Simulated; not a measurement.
**F_i (8-fold void) (+1) in a 54-atom cell of LiF (Fm-3m)**

Wanted: the geometry of F_i (8-fold void) at charge +1 in LiF (Fm-3m), and the states that it brings. We take a cell of 54 host atoms with 1 F put in.

Program: an electronic-structure code. Level of theory: plane-wave PAW DFT, PBEsol; relaxation and single points of a defect supercell at fixed charge in a uniform background. Results are calculated unless marked as measured.

**1. Starting point**

The cell holds 55 atoms: 27 Li and 28 F. Its edges and angles: a = 8.499 Å, b = 8.499 Å, c = 8.499 Å, α = 60.0°, β = 60.0°, γ = 60.0°. It derives from LiF (space group Fm-3m). Nearest the centre at fractional (0.083, 0.750, 0.750): F55 at 0.00 Å, Li17 at 1.73 Å, F54 at 1.73 Å, F16 at 1.73 Å, F12 at 1.73 Å, Li5 at 1.73 Å, Li13 at 1.73 Å, Li35 at 1.73 Å. The cell carries charge +1.

As a file:

```xyz
55
Lattice="0.0000 6.0099 6.0099 6.0099 0.0000 6.0099 6.0099 6.0099 0.0000" Properties=species:S:1:pos:R:3 pbc="T T T"
Li    0.0000    0.0000    0.0000
F     2.0033    2.0033    2.0033
Li    2.0033    2.0033    0.0000
F     4.0066    4.0066    2.0033
Li    4.0066    4.0066    0.0000
F     6.0099    6.0099    2.0033
Li    2.0033    0.0000    2.0033
F     4.0066    2.0033    4.0066
Li    4.0066    2.0033    2.0033
F     6.0099    4.0066    4.0066
Li    6.0099    4.0066    2.0033
F     8.0132    6.0099    4.0066
Li    4.0066    0.0000    4.0066
F     6.0099    2.0033    6.0099
Li    6.0099    2.0033    4.0066
F     8.0132    4.0066    6.0099
Li    8.0132    4.0066    4.0066
F    10.0165    6.0099    6.0099
Li    0.0000    2.0033    2.0033
F     2.0033    4.0066    4.0066
Li    2.0033    4.0066    2.0033
F     4.0066    6.0099    4.0066
Li    4.0066    6.0099    2.0033
F     6.0099    8.0132    4.0066
Li    2.0033    2.0033    4.0066
F     4.0066    4.0066    6.0099
Li    4.0066    4.0066    4.0066
F     6.0099    6.0099    6.0099
Li    6.0099    6.0099    4.0066
F     8.0132    8.0132    6.0099
Li    4.0066    2.0033    6.0099
F     6.0099    4.0066    8.0132
Li    6.0099    4.0066    6.0099
F     8.0132    6.0099    8.0132
Li    8.0132    6.0099    6.0099
F    10.0165    8.0132    8.0132
Li    0.0000    4.0066    4.0066
F     2.0033    6.0099    6.0099
Li    2.0033    6.0099    4.0066
F     4.0066    8.0132    6.0099
Li    4.0066    8.0132    4.0066
F     6.0099   10.0165    6.0099
Li    2.0033    4.0066    6.0099
F     4.0066    6.0099    8.0132
Li    4.0066    6.0099    6.0099
F     6.0099    8.0132    8.0132
Li    6.0099    8.0132    6.0099
F     8.0132   10.0165    8.0132
Li    4.0066    4.0066    8.0132
F     6.0099    6.0099   10.0165
Li    6.0099    6.0099    8.0132
F     8.0132    8.0132   10.0165
Li    8.0132    8.0132    8.0132
F    10.0165   10.0165   10.0165
F     9.0148    5.0082    5.0082
```

Screening for the image-charge correction: ε∞ = 2.09, ε0 = 9.46, from a response run on this crystal (DFPT, PBEsol) at that run's own cell.

The cell's shortest repeat is 8.5 Å.

The total moment is held at 2 μB.

**2. Relaxing the atoms, PBEsol**

Random displacements of about 0.05 Å break the site symmetry at the start, so that the relaxation can reach a distorted minimum if there is one. Forces are taken at one point at (¼, ¼, ¼). The cell holds 1 electron fewer than the neutral one, with a uniform background that keeps it neutral on the whole. The moment is locked at 2 μB to get this spin state; other moments, where tried, are runs of their own.

The input, qp1_M2.relax/input.yaml:

```yaml
crystal:
  lattice:
    - [0.0, 2.00329385, 2.00329385]
    - [2.00329385, 0.0, 2.00329385]
    - [2.00329385, 2.00329385, 0.0]
  atoms:
    - { symbol: Li, position: [0.0, 0.0, 0.0] }
    - { symbol: F, position: [0.5, 0.5, 0.5] }
  supercell: [3, 3, 3]
  defects: [{ interstitial: { symbol: F, position: [0.083333, 0.75, 0.75] } }]
total_charge: 1
basis:
  ecutwfc: 420
  xc_grid: 2
hamiltonian:
  xc: pbesol
  pseudopotentials: { kind: paw, paw: { folder: soft_1 }, xc_functional: pbe }
kpoints:
  mp_grid: { grid: [1, 1, 1], shift: [0.25, 0.25, 0.25] }
magnetization:
  spin_polarized: true
  initial_magnetization: 2
  spin_locking: { lock_magnetization: hard }
scf:
  occupations: { method: fixed }
  max_iter: 80
output:
  forces: true
  charged_corrections: { epsilon: 2.09, static_epsilon: 9.46 }
relax:
  f_tol: 0.02
  max_steps: 80
  random_displacement: { amplitude: 0.05, seed: 912 }
checkpoint:
  write: "../qp1_M2.relax.run"
  compress: false
  write_wavefunctions: true
  write_every: 100000
```

Started as:

```sh
> dft run input.yaml --threads 4 --pin off --max-ram 7536MiB --backend cpu --events-out ev --progress --plain --runs-dir out
```

Numbers of over 12 decimals in the logs are rounded to 6 here.

Log:

```text
[... repeated set-up lines and file paths are left out, and long positions are rounded to six places ...]
Engine: dft, x86_64-unknown-linux-gnu
Pseudopotentials: kind: paw
Pseudopotential: Li, paw, valence charge 3, recommended cutoff 420 eV (normal), soft_1/Li.paw
Pseudopotential: F, paw, valence charge 7, recommended cutoff 420 eV (normal), soft_1/F.paw
Functional definition: PBEsol
  exchange = pbesol_x
  correlation = pbesol_c
Crystal: 55 atoms, lattice volume = 434.138 Å³
Basis set: ecut = 420 eV, 8441 PW (Γ), exchange–correlation on 120×120×120 points (8 copies of the dense FFT grid, shifted against one another)
Bands: 194, of which v1, the nominal top of the filled ones, is band 138 counted from 1 (137 counted from 0)
Symmetry: 1 space group operations
k-points: 1
Non-local potential: Li, projectors of the file, l = 0: 3, l = 1: 2, l = 2: 1
Non-local potential: F, projectors of the file, l = 0: 2, l = 1: 2, l = 2: 1
PAW form: soft (Blöchl's): semilocal exchange-correlation on the pseudo side does not see the compensation charge
PAW frozen core: F, regenerated for the run's functional, and the local potential with it (the file was generated under x = pbe(κ = 0.804, μ = 0.219515), c = pbe(β = 0.066725))
PAW one-centre angular grid: Li, 110 points (default); XC on 64 Gauss nodes
PAW one-centre angular grid: F, 110 points (default); XC on 64 Gauss nodes
Initial density: superposition of atomic densities (chi_scale 0.1, normalization cell, long waves kept (reshape's long-wave potential 0.26 eV rms))
Starting moments: Σ|m| = 2 μB on 55 of 55 sites
Initial wavefunctions: pseudopotential atomic-orbital guess
Functional: x = pbesol(κ = 0.804, μ = 0.123457), c = pbesol(β = 0.046)
SCF iter   1: F=—  HF=-27968.764011 eV  |F-HF|=—  |Δ(HF+E_count)|=         —  Δρ=5.30e-2 (↑2.93e-2 ↓5.30e-2)  dr2=1.65e1  dr2_m=2.60e0  M=2.000 μB ∫|m|=2.079 μB  β_m=0.30  ethr=3.10e-3  ⟨swp⟩=5.0  Hψ=1207  notcnv=0  defer=92
preconditioner: auto → Resta (q_TF=auto, 2.530 Å⁻¹)  ε∞=2.8  [insulator: Δε(μ)=0.265 eV  Ē_g=19.702 eV  n_scr=112 (ndim 8)  ℏωp=26.6 eV  f_vac=0.000  ε∞_Penn≈2.8]
spin=Collinear: Resta preconditioning applied to the charge; magnetization (m = ρ↑ − ρ↓) channel mixes plain (no charge-response kernel on spin).
SCF iter   2: F=—  HF=-27968.432050 eV  |F-HF|=—  |Δ(HF+E_count)|=   3.32e-1  Δρ=3.37e-2 (↑2.42e-2 ↓3.37e-2)  dr2=7.10e0  dr2_m=1.20e0  M=2.000 μB ∫|m|=2.063 μB  β_m=0.56  ethr=3.10e-3  ⟨swp⟩=2.0  Hψ=603  notcnv=0  defer=107
SCF iter   3: F=—  HF=-27969.690736 eV  |F-HF|=—  |Δ(HF+E_count)|=    1.26e0  Δρ=2.96e-2 (↑8.04e-3 ↓2.96e-2)  dr2=3.25e0  dr2_m=7.21e-1  M=2.000 μB ∫|m|=2.089 μB  β_m=0.52  ethr=2.57e-3  ⟨swp⟩=2.0  Hψ=637  notcnv=0  defer=102
SCF iter   4: F=—  HF=-27969.514197 eV  |F-HF|=—  |Δ(HF+E_count)|=   1.77e-1  Δρ=2.23e-2 (↑5.24e-3 ↓2.23e-2)  dr2=1.97e0  dr2_m=3.91e-1  M=2.000 μB ∫|m|=2.092 μB  β_m=0.43  ethr=1.18e-3  ⟨swp⟩=2.0  Hψ=625  notcnv=0  defer=108
SCF iter   5: F=—  HF=-27969.321896 eV  |F-HF|=—  |Δ(HF+E_count)|=   1.92e-1  Δρ=9.02e-3 (↑2.04e-3 ↓9.02e-3)  dr2=2.82e-1  dr2_m=6.93e-2  M=2.000 μB ∫|m|=2.085 μB  β_m=0.39  ethr=7.15e-4  ⟨swp⟩=2.0  Hψ=528  notcnv=0  defer=108
SCF iter   6: F=—  HF=-27969.348045 eV  |F-HF|=—  |Δ(HF+E_count)|=   2.61e-2  Δρ=2.78e-2 (↑1.37e-3 ↓2.78e-2)  dr2=1.83e0  dr2_m=7.64e-1  M=2.000 μB ∫|m|=2.111 μB  β_m=0.28  ethr=1.02e-4  ⟨swp⟩=2.0  Hψ=508  notcnv=0  defer=108  recentre
SCF iter   7: F=—  HF=-27969.314092 eV  |F-HF|=—  |Δ(HF+E_count)|=   3.40e-2  Δρ=8.14e-3 (↑1.33e-3 ↓8.14e-3)  dr2=1.82e-1  dr2_m=6.34e-2  M=2.000 μB ∫|m|=2.088 μB  β_m=0.41  ethr=1.02e-4  ⟨swp⟩=2.0  Hψ=346  notcnv=0  defer=103
SCF iter   8: F=—  HF=-27969.332440 eV  |F-HF|=—  |Δ(HF+E_count)|=   1.83e-2  Δρ=2.23e-2 (↑5.75e-4 ↓2.23e-2)  dr2=1.17e0  dr2_m=4.93e-1  M=2.000 μB ∫|m|=2.103 μB  β_m=0.30  ethr=6.61e-5  ⟨swp⟩=2.0  Hψ=405  notcnv=0  defer=108  recentre
SCF iter   9: F=—  HF=-27969.316879 eV  |F-HF|=—  |Δ(HF+E_count)|=   1.56e-2  Δρ=1.80e-2 (↑6.10e-4 ↓1.80e-2)  dr2=7.40e-1  dr2_m=3.23e-1  M=2.000 μB ∫|m|=2.096 μB  β_m=0.13  ethr=6.61e-5  ⟨swp⟩=1.5  Hψ=352  notcnv=0  defer=99
SCF iter  10: F=—  HF=-27969.324139 eV  |F-HF|=—  |Δ(HF+E_count)|=   7.26e-3  Δρ=1.52e-2 (↑7.50e-4 ↓1.52e-2)  dr2=4.69e-1  dr2_m=2.29e-1  M=2.000 μB ∫|m|=2.098 μB  β_m=0.21  ethr=6.61e-5  ⟨swp⟩=2.0  Hψ=405  notcnv=0  defer=101
SCF iter  11: F=—  HF=-27969.322179 eV  |F-HF|=—  |Δ(HF+E_count)|=   1.96e-3  Δρ=9.36e-3 (↑4.03e-4 ↓9.36e-3)  dr2=2.03e-1  dr2_m=8.65e-2  M=2.000 μB ∫|m|=2.094 μB  β_m=0.23  ethr=6.61e-5  ⟨swp⟩=1.5  Hψ=291  notcnv=0  defer=99
SCF iter  12: F=—  HF=-27969.320152 eV  |F-HF|=—  |Δ(HF+E_count)|=   2.03e-3  Δρ=8.35e-3 (↑2.11e-4 ↓8.35e-3)  dr2=1.62e-1  dr2_m=6.91e-2  M=2.000 μB ∫|m|=2.094 μB  β_m=0.29  ethr=6.61e-5  ⟨swp⟩=1.0  Hψ=289  notcnv=0  defer=99
SCF iter  13: F=—  HF=-27969.317115 eV  |F-HF|=—  |Δ(HF+E_count)|=   3.04e-3  Δρ=5.22e-3 (↑1.26e-4 ↓5.22e-3)  dr2=6.03e-2  dr2_m=2.72e-2  M=2.000 μB ∫|m|=2.092 μB  β_m=0.64  ethr=5.88e-5  ⟨swp⟩=1.0  Hψ=343  notcnv=0  defer=99
SCF iter  14: F=-27969.124686 eV  HF=-27969.321886 eV  |F-HF|=1.97e-1  |Δ(HF+E_count)|=   4.77e-3  Δρ=1.17e-2 (↑4.13e-4 ↓1.17e-2)  dr2=2.94e-1  dr2_m=1.36e-1  M=2.000 μB ∫|m|=2.097 μB  β_m=0.82  ethr=2.19e-5  ⟨swp⟩=2.0  Hψ=405  notcnv=0  defer=103  recentre
SCF iter  15: F=-27969.142320 eV  HF=-27969.318036 eV  |F-HF|=1.76e-1  |Δ(HF+E_count)|=   3.85e-3  Δρ=1.02e-2 (↑1.63e-4 ↓1.02e-2)  dr2=2.49e-1  dr2_m=1.04e-1  M=2.000 μB ∫|m|=2.089 μB  β_m=0.53  ethr=2.19e-5  ⟨swp⟩=2.0  Hψ=292  notcnv=0  defer=106
SCF iter  16: F=-27969.155035 eV  HF=-27969.317863 eV  |F-HF|=1.63e-1  |Δ(HF+E_count)|=   1.73e-4  Δρ=1.09e-2 (↑7.88e-5 ↓1.09e-2)  dr2=2.46e-1  dr2_m=1.17e-1  M=2.000 μB ∫|m|=2.094 μB  β_m=0.36  ethr=2.19e-5  ⟨swp⟩=1.5  Hψ=291  notcnv=0  defer=99
SCF iter  17: F=-27969.268946 eV  HF=-27969.317957 eV  |F-HF|=4.90e-2  |Δ(HF+E_count)|=   9.45e-5  Δρ=5.40e-3 (↑7.48e-5 ↓5.40e-3)  dr2=6.96e-2  dr2_m=2.90e-2  M=2.000 μB ∫|m|=2.094 μB  β_m=0.68  ethr=2.19e-5  ⟨swp⟩=1.0  Hψ=289  notcnv=0  defer=99
SCF iter  18: F=-27969.265814 eV  HF=-27969.317409 eV  |F-HF|=5.16e-2  |Δ(HF+E_count)|=   5.49e-4  Δρ=5.39e-3 (↑4.90e-5 ↓5.39e-3)  dr2=7.19e-2  dr2_m=2.88e-2  M=2.000 μB ∫|m|=2.093 μB  β_m=0.13  ethr=2.19e-5  ⟨swp⟩=1.0  Hψ=289  notcnv=0  defer=99
SCF iter  19: F=-27969.307858 eV  HF=-27969.317155 eV  |F-HF|=9.30e-3  |Δ(HF+E_count)|=   2.54e-4  Δρ=3.90e-3 (↑8.37e-5 ↓3.90e-3)  dr2=2.06e-2  dr2_m=1.53e-2  M=2.000 μB ∫|m|=2.093 μB  β_m=0.12  ethr=2.19e-5  ⟨swp⟩=1.0  Hψ=289  notcnv=0  defer=99
[...]
relax step  15: F+E_penalty+E_count = -27974.04110898 eV  Δ(F+E_penalty+E_count) = -3.778e-4 eV  max|allowed force component| = 2.269e-2 eV/Å  Δτ_max = 0.0237 Å  (10 SCF iters, accepted)
relax step  16: F+E_penalty+E_count = -27974.04159681 eV  Δ(F+E_penalty+E_count) = -4.878e-4 eV  max|allowed force component| = 1.399e-2 eV/Å  Δτ_max = 0.0114 Å  (9 SCF iters, accepted)
relax step  17: F+E_penalty+E_count = -27974.04205505 eV  Δ(F+E_penalty+E_count) = -4.582e-4 eV  max|allowed force component| = 1.200e-2 eV/Å  Δτ_max = 0.0248 Å  (10 SCF iters, accepted)
SCF iter   1: F=—  HF=-27974.036660 eV  |F-HF|=—  |Δ(HF+E_count)|=         —  Δρ=2.70e-3 (↑1.24e-3 ↓2.70e-3)  dr2=9.77e-3  dr2_m=9.11e-3  M=2.000 μB ∫|m|=2.125 μB  β_m=0.30  ethr=3.71e-5  ⟨swp⟩=4.0  Hψ=668  notcnv=0  defer=108
SCF iter   2: F=—  HF=-27974.038634 eV  |F-HF|=—  |Δ(HF+E_count)|=   1.97e-3  Δρ=1.75e-3 (↑8.87e-4 ↓1.75e-3)  dr2=2.45e-3  dr2_m=4.19e-3  M=2.000 μB ∫|m|=2.125 μB  β_m=0.48  ethr=3.54e-6  ⟨swp⟩=2.0  Hψ=407  notcnv=0  defer=108
SCF iter   3: F=—  HF=-27974.041471 eV  |F-HF|=—  |Δ(HF+E_count)|=   2.84e-3  Δρ=8.44e-4 (↑3.14e-4 ↓8.44e-4)  dr2=2.15e-3  dr2_m=8.24e-4  M=2.000 μB ∫|m|=2.125 μB  β_m=0.46  ethr=8.89e-7  ⟨swp⟩=2.0  Hψ=505  notcnv=0  defer=100
SCF iter   4: F=—  HF=-27974.041697 eV  |F-HF|=—  |Δ(HF+E_count)|=   2.26e-4  Δρ=2.21e-4 (↑7.12e-5 ↓2.21e-4)  dr2=1.90e-4  dr2_m=4.59e-5  M=2.000 μB ∫|m|=2.125 μB  β_m=0.42  ethr=7.79e-7  ⟨swp⟩=2.0  Hψ=505  notcnv=0  defer=99
SCF iter   5: F=—  HF=-27974.041669 eV  |F-HF|=—  |Δ(HF+E_count)|=   2.76e-5  Δρ=8.51e-5 (↑4.65e-5 ↓8.51e-5)  dr2=1.80e-5  dr2_m=6.08e-6  M=2.000 μB ∫|m|=2.125 μB  β_m=0.59  ethr=6.89e-8  ⟨swp⟩=2.0  Hψ=470  notcnv=0  defer=99
SCF iter   6: F=—  HF=-27974.042263 eV  |F-HF|=—  |Δ(HF+E_count)|=   5.94e-4  Δρ=6.31e-5 (↑1.70e-5 ↓6.31e-5)  dr2=2.08e-5  dr2_m=2.83e-6  M=2.000 μB ∫|m|=2.125 μB  β_m=0.45  ethr=6.51e-9  ⟨swp⟩=2.0  Hψ=510  notcnv=0  defer=99
SCF iter   7: F=—  HF=-27974.042261 eV  |F-HF|=—  |Δ(HF+E_count)|=   2.45e-6  Δρ=1.14e-5 (↑6.03e-6 ↓1.14e-5)  dr2=4.72e-7  dr2_m=1.57e-7  M=2.000 μB ∫|m|=2.125 μB  β_m=0.63  ethr=6.51e-9  ⟨swp⟩=2.0  Hψ=461  notcnv=0  defer=99
SCF iter   8: F=—  HF=-27974.042261 eV  |F-HF|=—  |Δ(HF+E_count)|=   2.07e-7  Δρ=5.69e-6 (↑2.34e-6 ↓5.69e-6)  dr2=1.58e-7  dr2_m=2.91e-8  M=2.000 μB ∫|m|=2.125 μB  β_m=0.70  ethr=3.62e-11  ⟨swp⟩=3.0  Hψ=948  notcnv=0
SCF iter   9: F=—  HF=-27974.042261 eV  |F-HF|=—  |Δ(HF+E_count)|=   4.59e-8  Δρ=6.23e-6 (↑1.72e-6 ↓6.23e-6)  dr2=2.03e-7  dr2_m=2.58e-8  M=2.000 μB ∫|m|=2.125 μB  β_m=0.51  ethr=3.62e-11  ⟨swp⟩=3.0  Hψ=866  notcnv=0
SCF iter  10: F=-27974.042261 eV  HF=-27974.042261 eV  |F-HF|=2.82e-9  |Δ(HF+E_count)|=   2.38e-8  Δρ=1.08e-6 (↑4.95e-7 ↓1.08e-6)  dr2=6.65e-9  dr2_m=8.38e-10  M=2.000 μB ∫|m|=2.125 μB  ethr=3.62e-11  ⟨swp⟩=2.0  Hψ=904  notcnv=0
SCF 18 converged in 10 iterations: F = -27974.042261 eV  dr2 = 6.65e-9
relax step  18: F+E_penalty+E_count = -27974.04226114 eV  Δ(F+E_penalty+E_count) = -2.061e-4 eV  max|allowed force component| = 1.458e-2 eV/Å  Δτ_max = 0.0232 Å  (10 SCF iters, accepted)
NSCF: frozen V_eff on 1 k-points
the band table was solved once a step of the walk had ended and its energy, with any forces and stress, was formed, with the checks that follow a solve (1821 applications of the Hamiltonian). They found nothing against the state; [...]
SCF converged after 10 iterations
Stability checked in part: among states of this total moment the steps that led to this state did not find it unstable. No probe was made; neither looks for a lower state of another moment (fixed_total_moment; see scf.lower_state_search)
Magnetization: 2.0000 μB (139.0000 up, 137.0000 down)
Absolute magnetization: 2.1260 μB (∫|ρ↑−ρ↓|, with the PAW one-centre terms)
Spin contamination: 0.0039 ħ² per cell (⟨S²⟩ above its minimum at these occupations)
Per-site moments (μB) at R_I (Å): [(-0.000529319, 0.790588), (0.00619524, 0.813601), (4.4505695805051266e-5, 0.801989), [... 52 left out ...]
Free energy (F): -27974.042261 eV
Harris-Foulkes:  -27974.042261 eV  (|F-HF|=2.82e-9)
Internal energy: -27974.042261 eV  (E = F + TS)
E sigma→0 (E₀):  -27974.042261 eV
Fermi energy:    1.198259 (↑ 1.149757, ↓ 1.198259) eV
--- Per-component energies (eV) ---
  E_band       = -3157.666652
  E_kinetic    = 6010.289776
  E_local      = -17895.433265  (includes V_loc(G=0)·N_el)
  E_nonlocal   = 1929.363625
  E_hartree    = 6180.476515
  E_xc         = -2384.570317
  E_vxc        = -3080.338543  (∫ρ·V_xc dr)
  E_paw        = -6160.091011  (= ΣΔE_a)
  E_vpaw       = -2482.528370  (= ΣTr[D̂ρ^β])
  E_aug_tail   = 0.027048  (compensation charges beyond the density's cutoff)
  E_ewald      = -15655.293028
  E_core_change = 1.188395  (= ΣΔE_core)
  E_smearing   = -0.000000  (= −TS)
  E_closure    = 0.000000  (closes the sum)
  E_deformation_potential = 15.990046  (in the stress; not in F)
  Σ components = -27974.042261   (vs F -27974.042261, Δ=0.00e0)
--- Forces (eV/Å), atoms counted from 1 ---
  atom   1  Li     0.00152755     0.00058975     0.00042160
  atom   2  F     -0.00083273    -0.00086617     0.00307833
  [... 2 atoms left out ...]
  atom   5  Li    -0.00333447    -0.00266496    -0.00284918
  [... 6 atoms left out ...]
  atom  12  F     -0.00488921     0.00274447    -0.00231384
  atom  13  Li    -0.01073418    -0.00766427     0.01458280
  [... 2 atoms left out ...]
  atom  16  F     -0.00673544    -0.00480413     0.00407205
  atom  17  Li    -0.00128949    -0.00289724     0.00236796
  atom  18  F      0.00111981     0.00540444    -0.00047102
  [... 16 atoms left out ...]
  atom  35  Li     0.00196106    -0.00322104    -0.00342810
  [... 12 atoms left out ...]
  atom  48  F     -0.00012214    -0.00037077    -0.00211930
  [... 5 atoms left out ...]
  atom  54  F     -0.00153239     0.00091620    -0.00141248
  atom  55  F      0.01408261     0.00250490    -0.01262902
  max |Σ_I F_I| component: 3.56e-5 eV/Å
--- Charged-cell corrections in eV (Makov–Payne, q = +1.000 e, ε = 9.460) ---
  F (periodic)     = -27974.042261  (uncorrected; the corrections below are reported, never added to it)
  E_corr1          = +0.290309  (monopole, q²α_M/2εL)
  F Makov-Payne    = -27973.751952  (F + E_corr1; no measured alignment; for a localised charge, not one spread in a band: unchecked)
  no potential alignment in this run, which stands beside a crystal: run the host's input off dft write-host-input, and read the two finished runs by dft place-levels (neither reads a slab, a wire or a sheet, whose cell leaves a vacuum)
--- Band table (eV) ---
  k-point 0 ↑: bands = ["-39.2066", "-39.1946", "-39.1910", "-38.9151", [... 186 left out ...] "18.9857", "19.2075", "19.2684", "19.3860"]
  k-point 0 ↓: bands = ["-39.2078", "-39.1962", "-39.1929", "-38.9165", [... 186 left out ...] "19.0030", "19.2303", "19.2896", "19.4062"]
--- Relaxed structure (18 steps of the walk, 17 accepted, 0 SCFs on fresh bases) ---
  F+E_penalty+E_count = -27974.04226114 eV   max|allowed force component| = 1.458e-2 eV/Å
  atoms:
    - { symbol: Li, position: [-0.006645, 0.007709, 0.004783] }
    - { symbol: F, position: [0.166533, 0.166601, 0.165692] }
    [... 2 atoms left out ...]
    - { symbol: Li, position: [-0.003563, 0.014830, 0.651784] }
    [... 6 atoms left out ...]
    - { symbol: F, position: [0.198473, 0.446768, 0.834135] }
    - { symbol: Li, position: [-0.026067, 0.641383, 0.078159] }
    [... 2 atoms left out ...]
    - { symbol: F, position: [0.171409, 0.838246, 0.482339] }
    - { symbol: Li, position: [0.001077, 0.667870, 0.648800] }
    - { symbol: F, position: [0.187216, 0.855792, 0.836978] }
    [... 16 atoms left out ...]
    - { symbol: Li, position: [0.348438, 0.663150, 0.651033] }
    [... 12 atoms left out ...]
    - { symbol: F, position: [0.837465, 0.504187, 0.829076] }
    [... 5 atoms left out ...]
    - { symbol: F, position: [0.781708, 0.864924, 0.833873] }
    - { symbol: F, position: [0.059021, 0.723144, 0.825142] }
```

Elapsed: 2.6 min, on 4 threads of AMD EPYC 7R13 (Zen 3), shared host; peak memory 1.3 GiB.

The steps of the relaxation:

| step | energy less that of the first step (eV) | largest force component (eV/Å) |
| --- | --- | --- |
| 1 | 0.0000 | 3.5504 |
| 2 | -2.8401 | 1.5870 |
| 3 | -4.2766 | 0.7727 |
| 4 | -4.6019 | 0.2211 |
| 5 | -4.6452 | 0.2161 |
| 6 | -4.6413 | 0.3579 |
| 7 | -4.6822 | 0.0465 |
| 8 | -4.6940 | 0.0504 |
| 9 | -4.7063 | 0.0750 |
| 10 | -4.7129 | 0.0997 |
| 11 | -4.7190 | 0.0992 |
| 12 | -4.7206 | 0.0606 |
| 13 | -4.7216 | 0.0622 |
| 14 | -4.7226 | 0.0233 |
| 15 | -4.7230 | 0.0227 |
| 16 | -4.7235 | 0.0140 |
| 17 | -4.7240 | 0.0120 |
| 18 | -4.7242 | 0.0146 |

Relaxation step 6 was tried and not accepted.

The atoms that moved most (Å, from the sites as typed, ahead of the random displacement, the mean shift of all atoms taken out):

| atom | dx | dy | dz | length |
| --- | --- | --- | --- | --- |
| Li13 | 0.324 | 0.320 | -0.308 | 0.550 |
| F55 | 0.296 | 0.312 | -0.307 | 0.529 |
| F12 | -0.309 | 0.203 | -0.128 | 0.391 |
| F54 | 0.199 | -0.300 | -0.120 | 0.380 |
| F18 | 0.163 | 0.152 | 0.259 | 0.342 |
| Li29 | -0.149 | -0.053 | 0.040 | 0.163 |
| Li41 | -0.053 | -0.145 | 0.039 | 0.159 |
| Li23 | -0.051 | -0.049 | 0.130 | 0.148 |

The largest force component ends at 0.0146 eV/Å, within the tolerance of 0.02 eV/Å. The energy fell by 4.72 eV, counted from the randomly displaced start.

Neighbours of F55 at the end:

| atom | distance (Å) |
| --- | --- |
| Li13 | 1.756 |
| F18 | 1.980 |
| F12 | 2.014 |
| F54 | 2.022 |
| Li35 | 2.088 |
| Li17 | 2.094 |
| Li5 | 2.101 |
| F16 | 2.379 |

(Part 1 of 2 ends here.)

[Logs are printed without paths, hosts, clocks, repeated set-up lines and the standing remarks that a program may print on its own settings, such as how far it seeks lower states.]

[Hosts, paths, dates, database ids (printed as entryN), source tags and the programs' standing remarks are cut or masked in the printed files.]

[A defect's name tells the site on which it was built; relaxed atoms can leave that site.]

[For some hosts the program warned that the k-mesh of the response run may be too coarse for force constants and the static dielectric constant; such warnings are not shown here.]
